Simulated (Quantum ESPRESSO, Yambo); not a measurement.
Two runs on AgRhO2 (R-3m).

Symmetry: R-3m, No. 166, trigonal system. Conventional cell: a = 3.118 Å, b = 3.118 Å, c = 18.999 Å, α = 90.00°, β = 90.00°, γ = 120.00°. Ag has 2 O at 2.15 Å nearest. Nearest to Rh lie 6 O at 2.07 Å. Nearest to O lie 3 Rh at 2.07 Å and 1 Ag at 2.15 Å. Farther neighbours and most contacts between anions are not listed.

```
Ag Rh O
1.0
     1.55922    0.90021    6.33312
    -1.55922    0.90021    6.33312
     0.00000   -1.80043    6.33312
Ag Rh O
1 1 2
Direct
  0.00000 0.00000 0.00000
  0.50000 0.50000 0.50000
  0.88697 0.88697 0.88697
  0.11303 0.11303 0.11303
```

The cell and positions are those that the Materials Project relaxed with its own functionals (PBE, PBE+U or r2SCAN), kept fixed.

The first (Yambo, G0W0 on PBEsol, norm-conserving files, 4×4×4 mesh, 88 bands, screening to 115.6 eV, Godby-Needs plasmon pole) moved the gap on the mesh from 0.62 eV to 1.01 eV.

**Question.** What gap does the second give (Yambo, G0W0 on PBEsol, norm-conserving files, 4×4×4 mesh, 183 bands, screening to 176.9 eV, Godby-Needs plasmon pole)?

1.06 eV, that is +0.04 eV from the first. More bands and a higher cutoff deepen the correlation part, unequally for the two edges.

In the G0W0 run levels were corrected at 3 k points alone, so a gap called «on the mesh» is the least over those, and an edge elsewhere would be missed.

A denser mesh or path gives a starting gap of 0.43 eV: the GW mesh misses a band edge, so its gaps are not the fundamental one.

Measured cost of this study's runs, whether or not they are used above (PBEsol, AgRhO2, 4 atoms, cutoff 80 Ry), all on 4 MPI ranks of Arm Neoverse V1, shared host:

| program | run | k-mesh | bands | wall time |
| --- | --- | --- | --- | --- |
| Quantum ESPRESSO's pw.x | SCF | 8×8×8 | – | 2.8 min |
| Quantum ESPRESSO's pw.x | states at fixed density | 4×4×4 | 183 | 72 s |

Each time is that of one step. Some steps read the files of earlier runs, which need not all be listed here.

[Paths, hosts, dates, memory and timing lines, banners, echoed tables and standing remarks are left out of the program output.]

[Logs are printed without paths, hosts, clocks, repeated set-up lines and the standing remarks that a program may print on its own settings, such as how far it seeks lower states.]

[Runs of the session that timed out or met a known fault of the program may be left out.]

[Hosts, paths, dates, database ids (printed as entryN), source tags and the programs' standing remarks are cut or masked in the printed files.]

[This study's Quantum ESPRESSO runs used version 7.5.]
